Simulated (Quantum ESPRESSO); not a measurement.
**SrFe2As2: parallel and opposed starts**

Wanted: the moments of SrFe2As2 and the energy of each order that was tried.

Main program and level: Quantum ESPRESSO 7.5; PBEsol; plane waves with GBRV 1.5 PBEsol potentials, no spin-orbit coupling.

The experiments to compare with:

“Magnetic and lattice coupling in single-crystal SrFe2As2: A neutron scattering study” (2010, arxiv:1003.1571) quotes from earlier work for SrFe2As2, orthorhombic (low temperature) (single crystal from earlier study): moment (ordered AFM moment per Fe from neutron diffraction) 0.94 μB [literature value from another crystal with transition at 220 K; measurement temperature …].

**1. The structure**

Symmetry: Fmmm, No. 69, orthorhombic system. Conventional cell: a = 5.518 Å, b = 5.578 Å, c = 12.296 Å, α = 90.00°, β = 90.00°, γ = 90.00°. Nearest to Sr lie 8 As at 3.24 to 3.27 Å. Nearest to Fe lie 4 As at 2.39 Å. As has 4 Fe at 2.39 Å and 4 Sr at 3.24 to 3.27 Å nearest. Farther neighbours are not listed.

Structure file:

```cif
data_structure
_symmetry_space_group_name_H-M 'P 1'
_symmetry_Int_Tables_number 1
_cell_length_a 6.7513
_cell_length_b 6.7388
_cell_length_c 3.9230
_cell_angle_alpha 73.269
_cell_angle_beta 72.919
_cell_angle_gamma 33.812
_cell_volume 94.62
loop_
_atom_site_label
_atom_site_type_symbol
_atom_site_fract_x
_atom_site_fract_y
_atom_site_fract_z
_atom_site_occupancy
Sr1 Sr 0.00000 0.00000 0.00000 1
Fe2 Fe 0.75000 0.75000 0.75000 1
Fe3 Fe 0.25000 0.25000 0.25000 1
As4 As 0.36120 0.36120 0.63880 1
As5 As 0.63880 0.63880 0.36120 1
```

The cell comes from the Crystallography Open Database.

**2. Run 1 (ferro ++)**

The signs are those of the starting moments on the seeded atoms, the atoms that are given a moment.

File pw.in:

```
&CONTROL
  calculation = 'scf'
  prefix = 'pwscf'
  outdir = './tmp'
  pseudo_dir = './pseudo'
  disk_io = 'nowf'
/
&SYSTEM
  ibrav = 0
  celldm(1) = 8
  nat = 5
  ntyp = 3
  ecutwfc = 40
  ecutrho = 280
  nbnd = 38
  occupations = 'smearing'
  smearing = 'fd'
  degauss = 0.00734986
  nspin = 2
  starting_magnetization(1) = 0
  starting_magnetization(2) = 0.175
  starting_magnetization(3) = 0
/
&ELECTRONS
  conv_thr = 1d-08
  electron_maxstep = 150
  mixing_beta = 0.3
/
ATOMIC_SPECIES
Sr     87.6200 sr_pbesol_v1.uspp.F.UPF
Fe     55.8450 fe_pbesol_v1.5.uspp.F.UPF
As     74.9216 as_pbesol_v1.uspp.F.UPF
CELL_PARAMETERS alat
   0.0000000000000    0.6588412025625    1.4523135807163
   0.6516602432889    0.0000000000000    1.4523135807163
   0.6516602432889    0.6588412025625    0.0000000000000
ATOMIC_POSITIONS crystal
Sr      0.0000000000    0.0000000000    0.0000000000
Fe      0.7500000000    0.7500000000    0.7500000000
Fe      0.2500000000    0.2500000000    0.2500000000
As      0.3612000000    0.3612000000    0.6388000000
As      0.6388000000    0.6388000000    0.3612000000
K_POINTS automatic
10 10 10 0 0 0
```

Run with:

```sh
> OMP_NUM_THREADS=1 mpirun -n 4 pw.x -nk 4 -in pw.in > pw.out
```

What it wrote:

```text
Program PWSCF v.7.5 starts
     [... lines left out ...]
     number of atoms/cell      =            5
     [... lines left out ...]
     number of electrons       =        52.00
     number of Kohn-Sham states=           38
     kinetic-energy cutoff     =      40.0000  Ry
     charge density cutoff     =     280.0000  Ry
     scf convergence threshold =      1.0E-08
     [... lines left out ...]
      8 Sym. Ops., with inversion, found
     [... lines left out ...]
     number of k points=   171  Fermi-Dirac smearing, width (Ry)=  0.0073
     [... lines left out ...]
     iteration # 42     ecut=    40.00 Ry     beta= 0.30
     [... lines left out ...]
[key lines of the parts left out:]
total energy              =    -650.59745931 Ry
total magnetization       =     3.57 Bohr mag/cell
```

It took 17 min on 4 MPI ranks of Intel Xeon at 2.70GHz, shared host; peak memory 1.1 GiB.

Residual by cycle:

cycle, log10 residual and a bar from the least value:
```
        1        1.2 ##############################
        5       -1.0 ################
        8       -2.0 ##########
       12       -3.5 
       16       -2.2 ########
       19       -2.4 #######
       23       -2.3 ########
       26       -3.2 ##
       30       -3.3 #
       34       -3.5 
       37       -3.5 
       41       -3.5
```

The run was cut off at its time limit.

After 41 cycles the residual stands at 3.1e-4.

**3. Start 2: antiferro q=(1/2,0,1/2) +−−+**

This order needs a doubled cell of 10 atoms. The wavevector q is in fractions of the reciprocal vectors of the crystal's primitive cell, as the cells of these inputs are built from it; moments change sign between cells as cos(2π q·R).

File pw.in:

```
&CONTROL
  calculation = 'scf'
  prefix = 'pwscf'
  outdir = './tmp'
  pseudo_dir = './pseudo'
  disk_io = 'nowf'
/
&SYSTEM
  ibrav = 0
  celldm(1) = 8
  nat = 10
  ntyp = 4
  ecutwfc = 40
  ecutrho = 280
  nbnd = 67
  occupations = 'smearing'
  smearing = 'fd'
  degauss = 0.00734986
  nspin = 2
  starting_magnetization(1) = 0
  starting_magnetization(2) = 0.175
  starting_magnetization(3) = -0.175
  starting_magnetization(4) = 0
/
&ELECTRONS
  conv_thr = 2d-08
  electron_maxstep = 150
  mixing_beta = 0.3
/
ATOMIC_SPECIES
Sr     87.6200 sr_pbesol_v1.uspp.F.UPF
Fe1    55.8450 fe_pbesol_v1.5.uspp.F.UPF
Fe2    55.8450 fe_pbesol_v1.5.uspp.F.UPF
As     74.9216 as_pbesol_v1.uspp.F.UPF
CELL_PARAMETERS alat
   0.0000000000000    1.3176824051250    2.9046271614326
   0.6516602432889    0.0000000000000    1.4523135807163
   0.6516602432889    1.3176824051250    1.4523135807163
ATOMIC_POSITIONS crystal
Sr      0.0000000000    0.0000000000    0.0000000000
Sr      0.5000000000    0.0000000000    0.0000000000
Fe1     0.0000000000    0.7500000000    0.7500000000
Fe2     0.5000000000    0.7500000000    0.7500000000
Fe2     0.0000000000    0.2500000000    0.2500000000
Fe1     0.5000000000    0.2500000000    0.2500000000
As      0.8612000000    0.3612000000    0.6388000000
As      0.3612000000    0.3612000000    0.6388000000
As      0.1388000000    0.6388000000    0.3612000000
As      0.6388000000    0.6388000000    0.3612000000
K_POINTS automatic
5 10 10 0 0 0
```

What it wrote:

```text
[banner, memory and clock lines left out]
Program PWSCF v.7.5 starts

     Message from routine setup:
     using ibrav=0 with symmetry is DISCOURAGED, use correct ibrav instead

     bravais-lattice index     =            0
     lattice parameter (alat)  =       8.0000  a.u.
     unit-cell volume          =    1277.0042 (a.u.)^3
     number of atoms/cell      =           10
     number of atomic types    =            4
     number of electrons       =       104.00
     number of Kohn-Sham states=           67
     kinetic-energy cutoff     =      40.0000  Ry
     charge density cutoff     =     280.0000  Ry
     scf convergence threshold =      2.0E-08
     mixing beta               =       0.3000
     number of iterations used =            8  plain     mixing
     Exchange-correlation= SLA  PW   PSX  PSC
                           (   1   4  10   8   0   0   0)

     celldm(1)=   8.000000  celldm(2)=   0.000000  celldm(3)=   0.000000
     celldm(4)=   0.000000  celldm(5)=   0.000000  celldm(6)=   0.000000

     crystal axes: (cart. coord. in units of alat)
               a(1) = (   0.000000   1.317682   2.904627 )
               a(2) = (   0.651660   0.000000   1.452314 )
               a(3) = (   0.651660   1.317682   1.452314 )

     reciprocal axes: (cart. coord. in units 2 pi/alat)
               b(1) = ( -0.767271 -0.000000  0.344278 )
               b(2) = (  0.767271 -0.758908  0.344278 )
               b(3) = (  0.767271  0.758908 -0.344278 )

     PseudoPot. # 1 for Sr read from file:
     sr_pbesol_v1.uspp.F.UPF
     Pseudo is Ultrasoft + core correction, Zval = 10.0

     PseudoPot. # 2 for Fe read from file:
     fe_pbesol_v1.5.uspp.F.UPF
     Pseudo is Ultrasoft + core correction, Zval = 16.0

     PseudoPot. # 3 for Fe read from file:
     fe_pbesol_v1.5.uspp.F.UPF
     Pseudo is Ultrasoft + core correction, Zval = 16.0

     PseudoPot. # 4 for As read from file:
     as_pbesol_v1.uspp.F.UPF
     Pseudo is Ultrasoft + core correction, Zval =  5.0

     atomic species   valence    mass     pseudopotential
     Sr               10.00    87.62000     Sr( 1.00)
     Fe1              16.00    55.84500     Fe( 1.00)
     Fe2              16.00    55.84500     Fe( 1.00)
     As                5.00    74.92160     As( 1.00)

     Starting magnetic structure
     atomic species   magnetization
     Sr              0.000
     Fe1             0.175
     Fe2            -0.175
     As              0.000

      8 Sym. Ops., with inversion, found ( 4 have fractional translation)

   Cartesian axes

     site n.     atom                  positions (alat units)
         1        Sr     tau(   1) = (   0.0000000   0.0000000   0.0000000  )
         2        Sr     tau(   2) = (   0.0000000   0.6588412   1.4523136  )
         3        Fe1    tau(   3) = (   0.9774904   0.9882618   2.1784704  )
         4        Fe2    tau(   4) = (   0.9774904   1.6471030   3.6307840  )
         5        Fe2    tau(   5) = (   0.3258301   0.3294206   0.7261568  )
         6        Fe1    tau(   6) = (   0.3258301   0.9882618   2.1784704  )
         7        As     tau(   7) = (   0.6516602   1.9765236   3.9537785  )
         8        As     tau(   8) = (   0.6516602   1.3176824   2.5014649  )
         9        As     tau(   9) = (   0.6516602   0.6588412   1.8554758  )
        10        As     tau(  10) = (   0.6516602   1.3176824   3.3077894  )

     number of k points=    93  Fermi-Dirac smearing, width (Ry)=  0.0073
                       cart. coord. in units 2pi/alat
        k(    1) = (   0.0000000   0.0000000   0.0000000), wk =   0.0020000
        k(    2) = (   0.0767271   0.0758908  -0.0344278), wk =   0.0160000
        k(    3) = (   0.1534542   0.1517816  -0.0688557), wk =   0.0160000
        k(    4) = (   0.2301813   0.2276725  -0.1032835), wk =   0.0160000
        k(    5) = (   0.3069084   0.3035633  -0.1377113), wk =   0.0160000
        [... 88 further k-points ...]

     Dense  grid:   100991 G-vectors     FFT dimensions: ( 144,  72,  90)

     Smooth grid:    43657 G-vectors     FFT dimensions: ( 108,  54,  72)

     Check: negative core charge=   -0.000016
     Generating pointlists ...
     new r_m :   0.3161 (alat units)  2.5288 (a.u.) for type    1
     new r_m :   0.2330 (alat units)  1.8639 (a.u.) for type    2
     new r_m :   0.2330 (alat units)  1.8639 (a.u.) for type    3
     new r_m :   0.2330 (alat units)  1.8639 (a.u.) for type    4

     Initial potential from superposition of free atoms

     starting charge      99.9375, renormalised to     104.0000

     negative rho (up, down):  6.670E-02 6.670E-02
     Starting wfcs are   94 randomized atomic wfcs

     Self-consistent Calculation

     iteration #  1     ecut=    40.00 Ry     beta= 0.30
     Davidson diagonalization with overlap
     ethr =  1.00E-02,  avg # of iterations =  2.2

     negative rho (up, down):  6.523E-02 6.523E-02

     total energy              =   -1301.04294538 Ry
     estimated scf accuracy    <       2.45217856 Ry

     total magnetization       =    -0.00 Bohr mag/cell
     absolute magnetization    =     8.50 Bohr mag/cell

     iteration #  2     ecut=    40.00 Ry     beta= 0.30
     Davidson diagonalization with overlap
     ethr =  2.36E-03,  avg # of iterations =  2.0

     negative rho (up, down):  6.498E-02 6.498E-02

     total energy              =   -1301.03176494 Ry
     estimated scf accuracy    <       1.01122011 Ry

     total magnetization       =     0.00 Bohr mag/cell
     absolute magnetization    =     9.88 Bohr mag/cell

     [... further iterations left out ...]

     iteration # 17     ecut=    40.00 Ry     beta= 0.30
     Davidson diagonalization with overlap
     ethr =  8.58E-11,  avg # of iterations =  2.1

     negative rho (up, down):  6.619E-02 6.619E-02

     total energy              =   -1301.24544250 Ry
     estimated scf accuracy    <       0.00000004 Ry

     total magnetization       =    -0.00 Bohr mag/cell
     absolute magnetization    =     9.01 Bohr mag/cell

     iteration # 18     ecut=    40.00 Ry     beta= 0.30
     Davidson diagonalization with overlap
     ethr =  3.68E-11,  avg # of iterations =  2.0

     negative rho (up, down):  6.619E-02 6.619E-02

     Magnetic moment per site  (integrated on atomic sphere of radius R)
     atom   1 (R=0.316)  charge=  8.2343  magn=  0.0000
     atom   2 (R=0.316)  charge=  8.2343  magn=  0.0000
     atom   3 (R=0.233)  charge= 14.2279  magn=  1.9991
     atom   4 (R=0.233)  charge= 14.2279  magn= -1.9991
     atom   5 (R=0.233)  charge= 14.2279  magn= -1.9991
     atom   6 (R=0.233)  charge= 14.2279  magn=  1.9991
     atom   7 (R=0.233)  charge=  2.6080  magn=  0.0000
     atom   8 (R=0.233)  charge=  2.6080  magn=  0.0000
     atom   9 (R=0.233)  charge=  2.6080  magn=  0.0000
     atom  10 (R=0.233)  charge=  2.6080  magn=  0.0000

     End of self-consistent calculation

     Number of k-points >= 100: set verbosity='high' to print the bands.

     the Fermi energy is    10.9599 ev

!    total energy              =   -1301.24544250 Ry
     estimated scf accuracy    <          1.9E-09 Ry
     smearing contrib. (-TS)   =      -0.01375047 Ry
     internal energy E=F+TS    =   -1301.23169204 Ry

     The total energy is F=E-TS. E is the sum of the following terms:
     one-electron contribution =    -909.43668371 Ry
     hartree contribution      =     496.15486877 Ry
     xc contribution           =    -277.53936604 Ry
     ewald contribution        =    -610.41051105 Ry

     total magnetization       =    -0.00 Bohr mag/cell
     absolute magnetization    =     9.01 Bohr mag/cell

     convergence has been achieved in  18 iterations
```

Run time: 30 min. Hardware: 4 MPI ranks; peak memory 2.5 GiB; 2 h of CPU time.

Spin moment in the atom's sphere by atom:

```
atom  spin moment in the atom's sphere (μB)
 Sr1                                   0.00
 Sr2                                   0.00
 Fe3                                   2.00
 Fe4                                  -2.00
 Fe5                                  -2.00
 Fe6                                   2.00
 As7                                   0.00
 As8                                   0.00
 As9                                   0.00
As10                                   0.00
```

Numbers from this step:

- smearing term TS: 0.1871 eV
- magnetization: 0 μB
- absolute magnetization: 9.014 μB
- final state: antiferromagnetic

(Continued in part 2 of 2.)

[Logs and program files are shortened in this print: banners, set-up blocks, solver, clock and traceback lines can be left out without a mark of their own.]

[Logs are printed without paths, hosts, clocks, repeated set-up lines and the standing remarks that a program may print on its own settings, such as how far it seeks lower states.]

[Hosts, paths, dates, database ids (printed as entryN), source tags and the programs' standing remarks are cut or masked in the printed files.]

[Where a cell is said to come from a database of computed structures, the database is the Materials Project.]
